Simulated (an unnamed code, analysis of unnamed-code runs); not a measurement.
# Mg_i (7-fold void) in MgB2C2 (Pnnm), charge 0, part 2 of 2

Aim: the structure, spin and electronic states of Mg_i (7-fold void) in MgB2C2 (Pnnm) with charge 0. The model is a cell of 60 host atoms with 1 Mg put in.

unnamed code; plane-wave PAW DFT, PBEsol; relaxation and single points of a defect supercell.

So far: The structure; Relaxation, PBEsol.

### Step 3. Levels and charges at this geometry

Level of this step: plane-wave PAW DFT, PBEsol; single point of a neutral defect supercell on the structure relaxed with PBEsol; PAW set soft_1 (unnamed code).

This run also reports how far each state near the gap is spread.

q0.point/input.yaml reads:

```yaml
crystal:
  checkpoint: "../q0.relax_smeared.run"
  host: checkpoint
basis:
  ecutwfc: 420
  xc_grid: 2
hamiltonian:
  xc: pbesol
  pseudopotentials: { kind: paw, paw: { folder: soft_1 }, xc_functional: pbe }
kpoints:
  mp_grid: { grid: [1, 1, 1] }
scf:
  occupations: { method: fermi_dirac, width: 0.01 }
  max_iter: 100
output:
  forces: true
  eigenvalues: true
  charged_corrections:
    epsilon: [10.49, 6.47, 9.36]
    static_epsilon: [15.97, 10.3, 13.23]
    defect_position: [0.769781, 0.184633, 0.167734]
  eigenstates: { localisation: true }
  populations: true
  band_densities: [{ bands: [v1, v1] }, { bands: [c1, c1] }]
  write_density: true
  write_potential: true
  volumetric_format: npy
checkpoint:
  read: "../q0.relax_smeared.run"
  write: "../q0.point.run"
  compress: false
  write_wavefunctions: false
  write_every: 100000
```

Run with:

```sh
$ dft run input.yaml --threads 4 --pin off --max-ram 7536MiB --backend cpu --events-out ev --progress --plain --runs-dir out
```

Numbers of over 12 decimals in the logs are rounded to 6 here.

Log:

```text
[...]
crystal.checkpoint: the structure is that of <dir>, a `relax` run, at its step 7: its result, under pbesol at a charge of 0 e; 61 atoms read, 0 with a starting moment; crystal.structure_sha256 for this input is
[...]
Crystal: 61 atoms, lattice volume = 549.435 Å³
Basis set: ecut = 420 eV, 10723 PW (Γ), exchange–correlation on 120×120×120 points (8 copies of the dense FFT grid, shifted against one another)
Bands: 210, of which v1, the nominal top of the filled ones, is band 149 counted from 1 (148 counted from 0)
Symmetry: 1 space group operations
[...]
k-points: 1
[...]
Stability of the state it starts from, as read at its close in the unpolarized treatment: not read negative (Ritz values of 1 − χ₀K, real part plus size of imaginary part, from 1.1 to 1.7, by its mixing steps under no symmetry)
[...]
SCF iter   1: F=—  HF=-34448.566482 eV  |F-HF|=—  |Δ(HF+E_count)|=         —  Δρ=6.12e-7  dr2=2.79e-9  ethr=2.95e-12  ⟨swp⟩=4.0  Hψ=502  notcnv=0
[...]
SCF iter   2: F=-34448.566482 eV  HF=-34448.566482 eV  |F-HF|=5.75e-10  |Δ(HF+E_count)|=  6.98e-10  Δρ=3.93e-7  dr2=1.22e-9  ethr=1.00e-12  ⟨swp⟩=6.0  Hψ=893  notcnv=0
SCF 1 converged in 2 iterations: F = -34448.566482 eV  dr2 = 1.22e-9
[...]
SCF converged after 2 iterations
Free energy (F): -34448.566482 eV
[...]
Internal energy: -34448.564761 eV  (E = F + TS)
E sigma→0 (E₀):  -34448.565621 eV
Entropy (-TS):   -0.001721 eV (-0.028 meV/atom)
Fermi energy:    9.601777 eV
[...]
--- Forces (eV/Å), atoms counted from 1 ---
  atom   1  Mg     0.00015582    -0.00354812     0.00056828
  atom   2  Mg    -0.00118643     0.00255198     0.00075799
  [... 3 atoms left out ...]
  atom   6  B     -0.00153015    -0.00453933     0.00041310
  [... 3 atoms left out ...]
  atom  10  B      0.00151375     0.00304896    -0.00075679
  [... 1 atom left out ...]
  atom  12  B     -0.00292269    -0.00140949    -0.00226274
  atom  13  C      0.00517488     0.00419792    -0.00083383
  [... 1 atom left out ...]
  atom  15  C     -0.00416210    -0.00397191    -0.00074585
  [... 2 atoms left out ...]
  atom  18  C      0.00037625     0.00298909    -0.00068188
  [... 11 atoms left out ...]
  atom  30  B      0.00149266     0.00172850     0.00231315
  [... 1 atom left out ...]
  atom  32  B     -0.00196376    -0.00092175     0.00298103
  [... 5 atoms left out ...]
  atom  38  C     -0.00017977     0.00068105     0.00062998
  [... 22 atoms left out ...]
  atom  61  Mg     0.00111576     0.00078694    -0.00037360
  max |Σ_I F_I| component: 1.73e-6 eV/Å
--- Band table (eV) ---
[...]
--- Löwdin populations: 61 sites ---
  site symbol       q [e]
     0     Mg      8.3202
     1     Mg      8.3202
  [... 3 atoms left out ...]
     5      B      3.2386
  [... 3 atoms left out ...]
     9      B      3.3477
  [... 1 atom left out ...]
    11      B      3.3477
    12      C      4.6743
  [... 1 atom left out ...]
    14      C      4.6742
  [... 2 atoms left out ...]
    17      C      4.6110
  [... 11 atoms left out ...]
    29      B      3.3480
  [... 1 atom left out ...]
    31      B      3.3481
  [... 5 atoms left out ...]
    37      C      4.6109
  [... 22 atoms left out ...]
    60     Mg      8.3184
  spilling = 0.005312 (of n_electrons = 298.000000)
--- Band densities, each state counted as filled ---
  window                                       electrons  max residual (eV)  cut levels
  bands: [v1, v1]                               2.000000             1.7e-9           0
  bands: [c1, c1]                               2.000000             4.5e-7           0
```

It took 2.2 s on 4 threads of Arm Neoverse V2, shared host; peak memory 0.65 GiB.

States next to the filling edge at the first k-point, on the run's own zero (eigenstates.tsv). The participation number counts the atoms that a state is spread over, of 61; bands count from 0.

| spin | band | energy (eV) | occupation | participation | largest share on | share |
| --- | --- | --- | --- | --- | --- | --- |
| both | 143 | 7.273 | 2.00 | 33.2 | C33 | 0.05 |
| both | 144 | 7.407 | 2.00 | 42.9 | C59 | 0.05 |
| both | 145 | 7.883 | 2.00 | 46.2 | C58 | 0.03 |
| both | 146 | 7.961 | 2.00 | 46.0 | C60 | 0.03 |
| both | 147 | 8.480 | 2.00 | 44.4 | C57 | 0.03 |
| both | 148 | 9.553 | 1.99 | 34.7 | B46 | 0.04 |
| both | 149 | 9.651 | 0.01 | 32.6 | B6 | 0.07 |
| both | 150 | 10.166 | 0.00 | 41.5 | B49 | 0.05 |
| both | 151 | 10.566 | 0.00 | 44.7 | Mg61 | 0.06 |
| both | 152 | 10.806 | 0.00 | 30.8 | B12 | 0.06 |
| both | 153 | 10.811 | 0.00 | 32.0 | B8 | 0.06 |

Under PBEsol at the zone centre alone, the highest filled state is spread over 35 of 61 atoms, and the lowest empty one, 0.10 eV above it, is spread over 33 of 61 atoms.

Löwdin populations of the atoms near the centre, and their excess over far atoms of the same element, which can also hold differences between inequivalent host sites (the log counts sites from 0):

| atom | distance from the centre (Å) | electrons | excess |
| --- | --- | --- | --- |
| Mg61 | 0.50 | 8.318 | -0.002 |
| B6 | 2.08 | 3.239 | 0.051 |
| C15 | 2.18 | 4.674 | 0.048 |
| C13 | 2.19 | 4.674 | 0.048 |
| B32 | 2.19 | 3.348 | 0.160 |
| B12 | 2.20 | 3.348 | 0.160 |
| C38 | 2.21 | 4.611 | -0.015 |
| C18 | 2.21 | 4.611 | -0.015 |

Smooth density of the highest filled band in the ab plane at fractional z = 0.168, through the centre, with atoms of Mg and B and C within 0.45 Å of it.

Values in units of 1e-2 Å⁻³, 13 rows by 16 columns, each cell a mean:
```
0.0 0.0 0.0 0.0 0.0 0.0 0.0 0.0 0.0 0.0 0.0 0.0 0.0 0.0 0.0 0.0
0.0 0.0 0.0 0.0 0.0 0.0 0.0 0.0 0.0 0.0 0.0 0.0 0.0 0.0 0.0 0.0
0.1 0.0 0.0 0.0 0.0 0.0 0.0 0.0 0.0 0.0 0.0 0.0 0.0 0.0 0.0 0.0
0.0 0.0 0.0 0.0 0.0 0.0 0.0 0.0 0.1 0.0 0.0 0.0 0.0 0.0 0.0 0.0
0.0 0.0 0.0 0.0 0.0 0.0 0.0 0.0 0.0 0.0 0.0 0.0 0.0 0.0 0.0 0.0
0.0 0.0 0.0 0.0 0.0 0.0 0.0 0.0 0.0 0.0 0.0 0.0 0.0 0.0 0.0 0.0
0.0 0.0 0.0 0.0 0.0 0.0 0.0 0.0 0.0 0.0 0.0 0.0 0.0 0.0 0.0 0.0
0.0 0.0 0.0 0.0 0.0 0.0 0.0 0.0 0.0 0.0 0.0 0.0 0.0 0.0 0.0 0.0
0.0 0.0 0.0 0.0 0.0 0.0 0.0 0.0 0.0 0.0 0.0 0.2 0.1 0.0 0.0 0.0
0.1 0.0 0.0 0.0 0.0 0.0 0.0 0.1 0.1 0.0 0.0 1.1 1.3 0.1 0.0 0.0
0.1 0.0 0.0 0.0 0.0 0.0 0.0 0.0 0.0 0.0 0.0 0.1 0.6 0.1 0.0 0.0
0.0 0.0 0.0 0.0 0.0 0.0 0.0 0.0 0.0 0.0 0.0 0.0 0.0 0.0 0.0 0.0
0.0 0.0 0.0 0.0 0.0 0.0 0.0 0.0 0.0 0.0 0.0 0.0 0.0 0.0 0.0 0.0
```
Columns run along a (8.5 Å), rows up along b (8.5 Å). Atoms in or near the plane, at fractional coordinates: Mg at (0.99, 0.51), Mg at (0.51, 0.99), B at (0.30, 0.42), B at (0.82, 0.93), B at (0.20, 0.08), B at (0.68, 0.57), C at (0.01, 0.22), C at (0.49, 0.72), C at (0.49, 0.28), C at (0.01, 0.78), Mg at (0.75, 0.25).

Smooth density of the lowest empty band in the ab plane at fractional z = 0.168, through the centre, with atoms of Mg and B and C within 0.45 Å of it.

Ten steps, logarithmic in the rise over the least value, from '0' (0.000 Å⁻³) to '9' (0.086 Å⁻³), each cell a mean:
```
223567642110113444489753
111234443333304567887642
332111222345313568998422
654322111356522567898645
665443332157631466777634
644444444336742466666425
762233444556523677665315
664112234456645788765314
554311112344533799876413
444333321111113589876421
322235654321246886665430
211125787543346898423200
233333798643235677521113
113566787632113456533333
313578996211111133323345
522568998545433212111356
632467887645544323311146
633567776524533433323325
534677765415751222423444
555789875314663111322345
333589976413554322221123
113578876421344334554211
235798555431232224676532
335788621223200113688653
```
Columns run along a (8.5 Å), rows up along b (8.5 Å). Atoms in or near the plane, at fractional coordinates: Mg at (0.99, 0.51), Mg at (0.51, 0.99), B at (0.30, 0.42), B at (0.82, 0.93), B at (0.20, 0.08), B at (0.68, 0.57), C at (0.01, 0.22), C at (0.49, 0.72), C at (0.49, 0.28), C at (0.01, 0.78), Mg at (0.75, 0.25).

Electrostatic potential energy in the ab plane at fractional z = 0.168, through the centre, with atoms of Mg and B and C within 0.45 Å of it. With pseudopotentials it is smooth inside the atoms' cores, unlike the true potential.

Values in eV, 13 rows by 16 columns, each cell a mean:
```
  8   8   9   8   8   9   6 -23 -52 -33   3   2 -26 -29  -4   8
  0   9  11  12  12  11  10   6  -1  -1   6   8  -7 -24 -11  -5
-46  -6  11  12  12  12   4 -13  -3   9  10  11  10   7   3 -32
-26  -9  10  12  12  12   3 -40 -44  -2   9  10  11  11  10  -2
  6   8  11  12  12  11  10  -1 -15  -6 -16  -7   7   8   5   3
-26   3  10  10   9  10   9   8   8   2 -27 -31  -5   6 -13 -44
-56 -14   6  -1 -15  -4   7   8   8   8   1  -9   1   7  -5 -49
-14  -2   7  -2 -30 -29   0   7   8   8   7   6   8  10   8  -1
  5   8  10   9  -2 -11  -6 -28 -15   5  -2 -22 -12   6   8   4
-35  -1  11  11  11  10   4 -34 -44  -5  -6 -52 -57 -16   2 -28
-40 -17  -2   0   9  11  10   5  -3   4   6 -12 -36 -16   4 -12
  4   2 -21 -31  -9   7   5  -3   0   7  10   8   5   5   7   8
  8   8  -2 -22 -13   5  -1 -45 -49 -12   7   6  -1   2   8   8
```
Columns run along a (8.5 Å; values clipped at the 3rd and 97th percentile), rows up along b (8.5 Å). Atoms in or near the plane, at fractional coordinates: Mg at (0.99, 0.51), Mg at (0.51, 0.99), B at (0.30, 0.42), B at (0.82, 0.93), B at (0.20, 0.08), B at (0.68, 0.57), C at (0.01, 0.22), C at (0.49, 0.72), C at (0.49, 0.28), C at (0.01, 0.78), Mg at (0.75, 0.25).

From the caveats of place-levels on the PBEsol run of this state at the zone centre alone, each cut to its opening words:

- charge 0: its only k-point is the zone centre, where a defect's energies can be off by tenths of an eV or more
- charge 0: its displacements don't fall off away from the defect: farther atoms stand 0.099 Å off the host's places

### Step 4. What came out

```
charge                                                                 : 0
total moment                                                           : none, the run has no spin polarisation
energy over the lowest state of this charge, uncorrected               : 0.06 eV
energy gained in the first finished relaxation of this state as set up : 4.00 eV, from the start as set up
largest displacement from the places given at the start                : 0.50 Å
neighbours of Mg61                                                     : C 2.13, C 2.13, B 2.28, B 2.28, B 2.28, B 2.28 Å
highest filled state at the first k-point                              : spread over 35 of 61 atoms
lowest empty state at the first k-point                                : 0.10 eV above it, spread over 33 of 61 atoms
```

**Reading.** At charge 0 the cell relaxes by 4.00 eV from its start (a figure that depends in part on that start) in its first finished relaxation; after the last one (PBEsol) atoms stand up to 0.50 Å from the places given at the start; at the first k-point the highest filled state is spread over 35 of 61 atoms and the lowest empty one lies 0.10 eV above it. place-levels (PBEsol) holds charge 0 at 2 μB (lowest) and 0 μB (0.06 eV over the lowest), and puts (+1/0) at 0.95 eV above the valence top, with a gap of 1.25 eV. Another run of this charge, with another spin or start, lies 0.06 eV lower under PBEsol at the zone centre alone, a margin that sampling or further relaxation can turn. The energy fell by 3.996 eV from the randomly displaced start; against the sites as typed, Mg61 ends farthest off, by 0.50 Å, once the mean shift is taken out. Limits: sampling at the zone centre alone can move energies of charged and open-shell states by tenths of an eV or more in cells of this size; the images are only 8.3 Å apart; PBEsol makes the gap too small and tends to spread out bound carriers.

[Logs are printed without paths, hosts, clocks, repeated set-up lines and the standing remarks that a program may print on its own settings, such as how far it seeks lower states.]

[Hosts, paths, dates, database ids (printed as entryN), source tags and the programs' standing remarks are cut or masked in the printed files.]

[A defect's name tells the site on which it was built; relaxed atoms can leave that site.]

[For some hosts the program warned that the k-mesh of the response run may be too coarse for force constants and the static dielectric constant; such warnings are not shown here.]
